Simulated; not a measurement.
## Collinear magnetic orders of LiVS2

Wanted: the moments of LiVS2 and the energy of each order that was tried.

Calculated with an electronic-structure code; PBEsol with U = 3.2 eV on V d; plane-wave spin-polarised DFT, collinear, default PAW files, self-consistent single point.

Most raw output is cut from this account.

### 1. The starting structure

It takes space group P-3m1 (No. 164, trigonal). The conventional cell has a = 3.380 Å, b = 3.380 Å, c = 6.138 Å, α = 90.00°, β = 90.00°, γ = 120.00°. Nearest to Li lie 6 S at 2.54 Å. Nearest to V lie 6 S at 2.43 Å. S has 3 V at 2.43 Å and 3 Li at 2.54 Å nearest. Farther neighbours and most contacts between anions are not listed.

### 2. Start 1: ferro +

The first start has every moment pointing the same way.

input.yaml reads:

```yaml
crystal:
  lattice:
    - [3.3803, 0.0, 0.0]
    - [-1.69015, 2.9274256724, 0.0]
    - [0.0, 0.0, 6.1381]
  atoms:
    - { symbol: Li, position: [0.0, 0.0, 0.5] }
    - { symbol: V, position: [0.0, 0.0, 0.0], spin: 2.0 }
    - { symbol: S, position: [0.3333333333, 0.6666666667, 0.235] }
    - { symbol: S, position: [0.6666666667, 0.3333333333, 0.765] }
magnetization:
  spin_polarized: true
kpoints:
  mp_grid: { grid: [10, 10, 6] }
hamiltonian:
  xc: pbesol
  hubbard: { sites: [{ species: V, l: d, u_eff: 3.2 }] }
scf:
  occupations: { method: fermi_dirac, width: 0.1 }
checkpoint:
  write: ground.run
  compress: false
  write_wavefunctions: false
  write_every: 100000
output:
  write_density: true
  write_potential: true
  elf: true
  volumetric_format: npy
```

The run is started by

```bash
$ dft run input.yaml --threads 4 --pin off --max-ram 8192MiB --backend cpu --events-out ev --progress --plain --runs-dir out
```

Elapsed: 23 s, on 4 threads of Intel Xeon Platinum 8259CL at 2.50GHz (Skylake/Cascade Lake), shared host; peak memory 1.2 GiB; 85 s of CPU time.

Site moment by atom:

| atom | site moment (μB) |
| --- | --- |
| Li1 | 0.00 |
| V2 | 1.77 |
| S3 | -0.05 |
| S4 | -0.05 |

The run ends ferromagnetic, with moments up to 1.77 μB.

Spin density in the ac plane at fractional y = 0.000, with atoms of Li and V within 0.2 Å of it.

Values in e/Å³, 24 rows by 14 columns, each cell a mean:
```
1.6 1.3 0.8 0.3 0.1 0.0 0.0 0.0 0.0 0.1 0.1 0.4 0.8 1.4
0.4 0.5 0.4 0.2 0.1 0.0 0.0 0.0 0.0 0.0 0.1 0.2 0.4 0.5
0.0 0.1 0.1 0.1 0.0 0.0 0.0 0.0 0.0 0.0 0.1 0.1 0.1 0.1
0.0 0.0 0.0 0.0 0.0 0.0 0.0 0.0 0.0 0.0 0.0 0.0 0.0 0.0
0.0 0.0 0.0 0.0 0.0 0.0 0.0 0.0 0.0 0.0 0.0 0.0 0.0 0.0
0.0 0.0 0.0 0.0 0.0 0.0 0.0 0.0 0.0 0.0 0.0 0.0 0.0 0.0
0.0 0.0 0.0 0.0 0.0 0.0 0.0 0.0 0.0 0.0 0.0 0.0 0.0 0.0
0.0 0.0 0.0 0.0 0.0 0.0 0.0 0.0 0.0 0.0 0.0 0.0 0.0 0.0
0.0 0.0 0.0 0.0 0.0 0.0 0.0 0.0 0.0 0.0 0.0 0.0 0.0 0.0
0.0 0.0 0.0 0.0 0.0 0.0 0.0 0.0 0.0 0.0 0.0 0.0 0.0 0.0
0.0 0.0 0.0 0.0 0.0 0.0 0.0 0.0 0.0 0.0 0.0 0.0 0.0 0.0
0.0 0.0 0.0 0.0 0.0 0.0 0.0 0.0 0.0 0.0 0.0 0.0 0.0 0.0
0.0 0.0 0.0 0.0 0.0 0.0 0.0 0.0 0.0 0.0 0.0 0.0 0.0 0.0
0.0 0.0 0.0 0.0 0.0 0.0 0.0 0.0 0.0 0.0 0.0 0.0 0.0 0.0
0.0 0.0 0.0 0.0 0.0 0.0 0.0 0.0 0.0 0.0 0.0 0.0 0.0 0.0
0.0 0.0 0.0 0.0 0.0 0.0 0.0 0.0 0.0 0.0 0.0 0.0 0.0 0.0
0.0 0.0 0.0 0.0 0.0 0.0 0.0 0.0 0.0 0.0 0.0 0.0 0.0 0.0
0.0 0.0 0.0 0.0 0.0 0.0 0.0 0.0 0.0 0.0 0.0 0.0 0.0 0.0
0.0 0.0 0.0 0.0 0.0 0.0 0.0 0.0 0.0 0.0 0.0 0.0 0.0 0.0
0.0 0.0 0.0 0.0 0.0 0.0 0.0 0.0 0.0 0.0 0.0 0.0 0.0 0.0
0.0 0.1 0.1 0.1 0.0 0.0 0.0 0.0 0.0 0.0 0.0 0.1 0.1 0.1
0.3 0.3 0.3 0.2 0.1 0.0 0.0 0.0 0.0 0.0 0.1 0.2 0.3 0.3
1.4 1.1 0.7 0.3 0.1 0.0 0.0 0.0 0.0 0.0 0.1 0.3 0.7 1.2
2.4 1.8 1.0 0.4 0.1 0.0 0.0 0.0 0.0 0.1 0.2 0.4 1.1 1.9
```
Columns run along a (3.4 Å), rows up along c (6.1 Å). Atoms in or near the plane, at fractional coordinates: Li at (0.00, 0.50), V at (0.00, 0.00).

Valence density in the ac plane at fractional y = 0.000, with atoms of Li and V within 0.2 Å of it. It is the smooth field of the valence electrons, not physical close to the nuclei.

Values in e/Å³, 24 rows by 14 columns, each cell a mean:
```
13 10  5  1  0  0  0  0  0  0  0  2  5 10
 6  5  2  1  0  0  0  0  0  0  0  1  3  5
 2  1  1  0  0  0  0  0  0  0  0  0  1  1
 0  0  0  0  0  0  0  0  0  0  0  0  0  0
 0  0  0  0  0  0  0  0  0  0  0  0  0  0
 0  0  0  0  0  0  0  0  0  0  0  0  0  0
 0  0  0  0  0  0  0  0  0  0  0  0  0  0
 0  0  0  0  0  0  0  0  0  0  0  0  0  0
 0  0  0  0  0  0  0  0  0  0  0  0  0  0
 1  0  0  0  0  0  0  0  0  0  0  0  0  0
 5  3  1  0  0  0  0  0  0  0  0  0  1  3
 8  5  1  0  0  0  0  0  0  0  0  0  2  6
 6  3  1  0  0  0  0  0  0  0  0  0  1  4
 1  1  0  0  0  0  0  0  0  0  0  0  0  1
 0  0  0  0  0  0  0  0  0  0  0  0  0  0
 0  0  0  0  0  0  0  0  0  0  0  0  0  0
 0  0  0  0  0  0  0  0  0  0  0  0  0  0
 0  0  0  0  0  0  0  0  0  0  0  0  0  0
 0  0  0  0  0  0  0  1  0  0  0  0  0  0
 0  0  0  0  0  0  0  0  0  0  0  0  0  0
 1  1  1  0  0  0  0  0  0  0  0  0  1  1
 5  4  2  1  0  0  0  0  0  0  0  1  2  4
11  9  4  1  0  0  0  0  0  0  0  2  5  9
16 12  6  2  0  0  0  0  0  0  1  2  7 13
```
Columns run along a (3.4 Å), rows up along c (6.1 Å). Atoms in or near the plane, at fractional coordinates: Li at (0.00, 0.50), V at (0.00, 0.00).

ELF in the ac plane at fractional y = 0.000, with atoms of Li and V within 0.2 Å of it. It is the smooth field of the valence electrons, not physical close to the nuclei.

Ten even steps from '0' (0.0) to '9' (1.0), each cell a mean:
```
77762111221112677
66642123443212466
33211345665431123
00013567777653100
00124677777764210
01135677777765311
11135677777765311
00124567777654210
00002456666542000
42000234444320002
99500011111100059
99820000000000289
99610001111000169
64100123333210014
00002456666542000
00023567777653200
11134677777764311
01235677777765321
00135677777765310
00013567777653100
22112356666532112
66531124444211356
77752112222112577
67763101111013677
```
Columns run along a (3.4 Å), rows up along c (6.1 Å). Atoms in or near the plane, at fractional coordinates: Li at (0.00, 0.50), V at (0.00, 0.00).

### 3. Run 2 (antiferro q=(0,1/2,1/2) +−)

Wavevectors q are in fractions of the reciprocal vectors of the first cell as typed.

Now an order with opposed moments, at the same cutoff and smearing.

The shells start from the occupation matrices of the lowest run so far, in the hope that the orders share one orbital state.

This order needs a doubled cell of 8 atoms.

input.yaml reads:

```yaml
crystal:
  lattice:
    - [3.3803, 0.0, 0.0]
    - [-3.3803, 5.8548513448, 0.0]
    - [-1.69015, 2.9274256724, 6.1381]
  atoms:
    - { symbol: Li, position: [0.0, 0.75, 0.5] }
    - { symbol: Li, position: [0.0, 0.25, 0.5] }
    - { symbol: V, position: [0.0, 0.0, 0.0], spin: 2.0 }
    - { symbol: V, position: [0.0, 0.5, 0.0], spin: -2.0 }
    - { symbol: S, position: [0.3333333333, 0.2158333334, 0.235] }
    - { symbol: S, position: [0.3333333333, 0.7158333334, 0.235] }
    - { symbol: S, position: [0.6666666667, 0.7841666666, 0.765] }
    - { symbol: S, position: [0.6666666667, 0.2841666666, 0.765] }
magnetization:
  spin_polarized: true
kpoints:
  mp_grid: { grid: [10, 5, 10] }
hamiltonian:
  xc: pbesol
  hubbard:
    occupation_matrices:
      a1_more:
        matrix:
          - [0.1687, 0.0, 0.0, 0.0, 0.0]
          - [0.0, 0.6016, 0.0, 0.0, -0.2872]
          - [0.0, 0.0, 0.6016, -0.2872, 0.0]
          - [0.0, 0.0, -0.2872, 0.745, 0.0]
          - [0.0, -0.2872, 0.0, 0.0, 0.745]
      a1_less:
        matrix:
          - [0.0866, 0.0, 0.0, 0.0, 0.0]
          - [0.0, 0.2104, 0.0, 0.0, 0.0891]
          - [0.0, 0.0, 0.2104, 0.0891, 0.0]
          - [0.0, 0.0, 0.0891, 0.1218, 0.0]
          - [0.0, 0.0891, 0.0, 0.0, 0.1218]
    sites:
      - { site: 2, l: d, u_eff: 3.2, starting_ns: [{ spin: up, occupation_matrix: a1_more }, { spin: down, occupation_matrix: a1_less }] }
      - { site: 3, l: d, u_eff: 3.2, starting_ns: [{ spin: up, occupation_matrix: a1_less }, { spin: down, occupation_matrix: a1_more }] }
scf:
  occupations: { method: fermi_dirac, width: 0.1 }
  lower_state_search: "off"
checkpoint:
  write: ground.run
  compress: false
  write_wavefunctions: false
  write_every: 100000
```

Wall time 23 s (4 threads); peak memory 1.3 GiB.

Site moment by atom:

| atom | site moment (μB) |
| --- | --- |
| Li1 | 0.00 |
| Li2 | 0.00 |
| V3 | 1.70 |
| V4 | -1.70 |
| S5 | 0.02 |
| S6 | -0.02 |
| S7 | 0.02 |
| S8 | -0.02 |

The run ends antiferromagnetic, with moments up to 1.70 μB, 7.10 meV an atom below the first run in free energy.

### 4. Order 3, typed as antiferro q=(0,0,1/2) +−

A self-consistent run from these starting moments shows which magnetic state they lead to.

The shells start from the occupation matrices of the lowest run so far, in the hope that the orders share one orbital state.

This order needs a doubled cell of 8 atoms.

This run holds the same structure in another cell (b 6.761 → 3.380 Å, c 7.007 → 12.276 Å, α 61.2 → 90.0°, β 104.0 → 90.0°).

input.yaml reads:

```yaml
crystal:
  lattice:
    - [3.3803, 0.0, 0.0]
    - [-1.69015, 2.9274256724, 0.0]
    - [0.0, 0.0, 12.2762]
  atoms:
    - { symbol: Li, position: [0.0, 0.0, 0.25] }
    - { symbol: Li, position: [0.0, 0.0, 0.75] }
    - { symbol: V, position: [0.0, 0.0, 0.0], spin: 2.0 }
    - { symbol: V, position: [0.0, 0.0, 0.5], spin: -2.0 }
    - { symbol: S, position: [0.3333333333, 0.6666666667, 0.1175] }
    - { symbol: S, position: [0.3333333333, 0.6666666667, 0.6175] }
    - { symbol: S, position: [0.6666666667, 0.3333333333, 0.3825] }
    - { symbol: S, position: [0.6666666667, 0.3333333333, 0.8825] }
magnetization:
  spin_polarized: true
kpoints:
  mp_grid: { grid: [10, 10, 3] }
hamiltonian:
  xc: pbesol
  hubbard:
    occupation_matrices:
      a1_more:
        matrix:
          - [0.1945, 0.0, -0.0911, 0.1501, 0.0]
          - [0.0, 0.6144, 0.0, 0.0, -0.2926]
          - [-0.0911, 0.0, 0.5833, -0.2738, 0.0]
          - [0.1501, 0.0, -0.2738, 0.698, 0.0]
          - [0.0, -0.2926, 0.0, 0.0, 0.7309]
      a1_less:
        matrix:
          - [0.1007, 0.0, -0.0073, -0.0083, 0.0]
          - [0.0, 0.2356, 0.0, 0.0, 0.0927]
          - [-0.0073, 0.0, 0.2135, 0.0875, 0.0]
          - [-0.0083, 0.0, 0.0875, 0.1247, 0.0]
          - [0.0, 0.0927, 0.0, 0.0, 0.1206]
    sites:
      - { site: 2, l: d, u_eff: 3.2, starting_ns: [{ spin: up, occupation_matrix: a1_more }, { spin: down, occupation_matrix: a1_less }] }
      - { site: 3, l: d, u_eff: 3.2, starting_ns: [{ spin: up, occupation_matrix: a1_less }, { spin: down, occupation_matrix: a1_more }] }
scf:
  occupations: { method: fermi_dirac, width: 0.1 }
  lower_state_search: "off"
checkpoint:
  write: ground.run
  compress: false
  write_wavefunctions: false
  write_every: 100000
```

It took 13 s on 4 threads; peak memory 1 GiB.

Site moment by atom:

| atom | site moment (μB) |
| --- | --- |
| Li1 | 0.00 |
| Li2 | 0.00 |
| V3 | 1.76 |
| V4 | -1.76 |
| S5 | -0.04 |
| S6 | 0.04 |
| S7 | 0.04 |
| S8 | -0.04 |

The run ends antiferromagnetic, with moments up to 1.76 μB, 0.168 meV an atom above the first run in free energy.

### 5. Run 4 (antiferro q=(0,1/2,0) +−)

The density is converged from the given moments; the state reached depends on that start.

The shells start from the occupation matrices of the lowest run so far, in the hope that the orders share one orbital state.

This order needs a doubled cell of 8 atoms.

This run holds the same structure in another cell (b 3.380 → 6.761 Å, c 12.276 → 6.138 Å).

input.yaml, the sections that differ from step 4:

```yaml
crystal:
  lattice:
    - [3.3803, 0.0, 0.0]
    - [-3.3803, 5.8548513448, 0.0]
    - [0.0, 0.0, 6.1381]
  atoms:
    - { symbol: Li, position: [0.0, 0.0, 0.5] }
    - { symbol: Li, position: [0.0, 0.5, 0.5] }
    - { symbol: V, position: [0.0, 0.0, 0.0], spin: 2.0 }
    - { symbol: V, position: [0.0, 0.5, 0.0], spin: -2.0 }
    - { symbol: S, position: [0.3333333333, 0.3333333334, 0.235] }
    - { symbol: S, position: [0.3333333333, 0.8333333333, 0.235] }
    - { symbol: S, position: [0.6666666667, 0.1666666666, 0.765] }
    - { symbol: S, position: [0.6666666667, 0.6666666666, 0.765] }
kpoints:
  mp_grid: { grid: [10, 5, 6] }
# magnetization, hamiltonian, scf, checkpoint: as in step 4
```

The job ended after 23 s (4 threads; peak memory 1.1 GiB; 87 s of CPU time).

The run ends antiferromagnetic, with moments up to 1.70 μB, 7.01 meV an atom below the first run in free energy.

### 6. Order 5, typed as ferro +

The same order again, its shells started from the orbital state of the lowest run.

input.yaml reads:

```yaml
crystal:
  lattice:
    - [3.3803, 0.0, 0.0]
    - [-1.69015, 2.9274256724, 0.0]
    - [0.0, 0.0, 6.1381]
  atoms:
    - { symbol: Li, position: [0.0, 0.0, 0.5] }
    - { symbol: V, position: [0.0, 0.0, 0.0], spin: 2.0 }
    - { symbol: S, position: [0.3333333333, 0.6666666667, 0.235] }
    - { symbol: S, position: [0.6666666667, 0.3333333333, 0.765] }
magnetization:
  spin_polarized: true
kpoints:
  mp_grid: { grid: [10, 10, 6] }
hamiltonian:
  xc: pbesol
  hubbard:
    occupation_matrices:
      a1_more:
        matrix:
          - [0.1945, 0.0, -0.0911, 0.1501, 0.0]
          - [0.0, 0.6144, 0.0, 0.0, -0.2926]
          - [-0.0911, 0.0, 0.5833, -0.2738, 0.0]
          - [0.1501, 0.0, -0.2738, 0.698, 0.0]
          - [0.0, -0.2926, 0.0, 0.0, 0.7309]
      a1_less:
        matrix:
          - [0.1007, 0.0, -0.0073, -0.0083, 0.0]
          - [0.0, 0.2356, 0.0, 0.0, 0.0927]
          - [-0.0073, 0.0, 0.2135, 0.0875, 0.0]
          - [-0.0083, 0.0, 0.0875, 0.1247, 0.0]
          - [0.0, 0.0927, 0.0, 0.0, 0.1206]
    sites:
      - { site: 1, l: d, u_eff: 3.2, starting_ns: [{ spin: up, occupation_matrix: a1_more }, { spin: down, occupation_matrix: a1_less }] }
scf:
  occupations: { method: fermi_dirac, width: 0.1 }
  lower_state_search: "off"
checkpoint:
  write: ground.run
  compress: false
  write_wavefunctions: false
  write_every: 100000
```

Wall time 11 s (4 threads); peak memory 0.71 GiB.

The run ends ferromagnetic, with moments up to 1.77 μB.

It ends on the same state as the earlier run of this order.

### 7. Energies of the orders

Lowest of the starts tried; no proof of the ground state. Ranking, by row:

| typed order | final state | order kept | energy over the lowest (meV an atom) | energy (meV a magnetic atom) | largest moment (μB) | net moment (μB a cell) | atoms |
| --- | --- | --- | --- | --- | --- | --- | --- |
| antiferro q=(0,1/2,1/2) +- | antiferromagnetic | yes | 0 | 0 | 1.7 | 0 | 8 |
| antiferro q=(0,1/2,0) +- | antiferromagnetic | yes | 0.083 | 0.333 | 1.701 | 0 | 8 |
| ferro + | ferromagnetic | yes | 7.097 | 28.39 | 1.767 | 2 | 4 |
| antiferro q=(0,0,1/2) +- | antiferromagnetic | yes | 7.265 | 29.06 | 1.763 | 0 | 8 |

### 8. Do the couplings give these energies?

Couplings from a run on the lowest state (constrained moments), the nearest shells, then any above a tenth of the largest J:

| pair | distance (Å) | mean J (meV) | range within the shell (meV) |
| --- | --- | --- | --- |
| V–V | 3.38 | -1.66 | 5.2 |
| V–V | 5.85 | -0.421 | 0.027 |
| V–V | 6.14 | -0.143 | 0 |
| V–V | 6.76 | -0.659 | 0.18 |
| V–V | 7.01 | 0.0755 | 0.037 |
| V–V | 8.48 | -0.0251 | 0.057 |
| V–V | 8.94 | -0.0210 | 0.055 |
| V–V | 9.13 | 0.00591 | 0.018 |

With E = −Σ J e·e over ordered pairs, summed pair by pair out to 11.71 Å, the orders cost (meV a magnetic atom):

| typed order | self-consistent | from the couplings |
| --- | --- | --- |
| antiferro q=(0,1/2,1/2) +- | 0.0 | 0.0 |
| antiferro q=(0,1/2,0) +- | 0.3 | 0.4 |
| ferro + | 28.4 | 31.1 |
| antiferro q=(0,0,1/2) +- | 29.1 | 32.0 |

### 9. Outcome

```yaml
lowest_state_found: antiferromagnetic (typed antiferro q=(0,1/2,1/2) +−)
largest_site_moment_in_that_state: 1.70 μB
net_moment_a_cell_in_that_state: 0 μB
next_state: antiferromagnetic, 0.333 meV a magnetic atom higher
```

Of the runs that finished, the antiferromagnetic state from the start «antiferro q=(0,1/2,1/2) +−» lies lowest, with moments up to 1.70 μB, 0.33 meV a magnetic atom below the next, another antiferromagnetic state. The two lowest states lie so close that the mesh, the functional or spin–orbit coupling could swap them. The moments on V change by no more than 4 % between the orders, so they keep their size. The couplings rank the orders as the self-consistent runs do; the largest miss is 2.91 meV, on an order at 29.1 meV. These are free energies at a smearing of 0.1 eV; extrapolated to zero width the step to the next state is 0.459 meV a magnetic atom.

**Limits.** The k meshes of the cells are not all equivalent, which blurs small differences. Only 4 distinct end states were reached, which is no proof of the ground state: further patterns and wavevectors are not in the ranking. The cell is a database entry; whether it is the phase that this substance takes at low temperature was not checked, so the results belong to this structure alone. The program's own search for lower states was off in the run that this rests on.

[Logs and program files are shortened in this print: banners, set-up blocks, solver, clock and traceback lines can be left out without a mark of their own.]

[Logs are printed without paths, hosts, clocks, repeated set-up lines and the standing remarks that a program may print on its own settings, such as how far it seeks lower states.]

[Hosts, paths, dates, database ids (printed as entryN), source tags and the programs' standing remarks are cut or masked in the printed files.]

[Where a cell is said to come from a database of computed structures, the database is the Materials Project.]
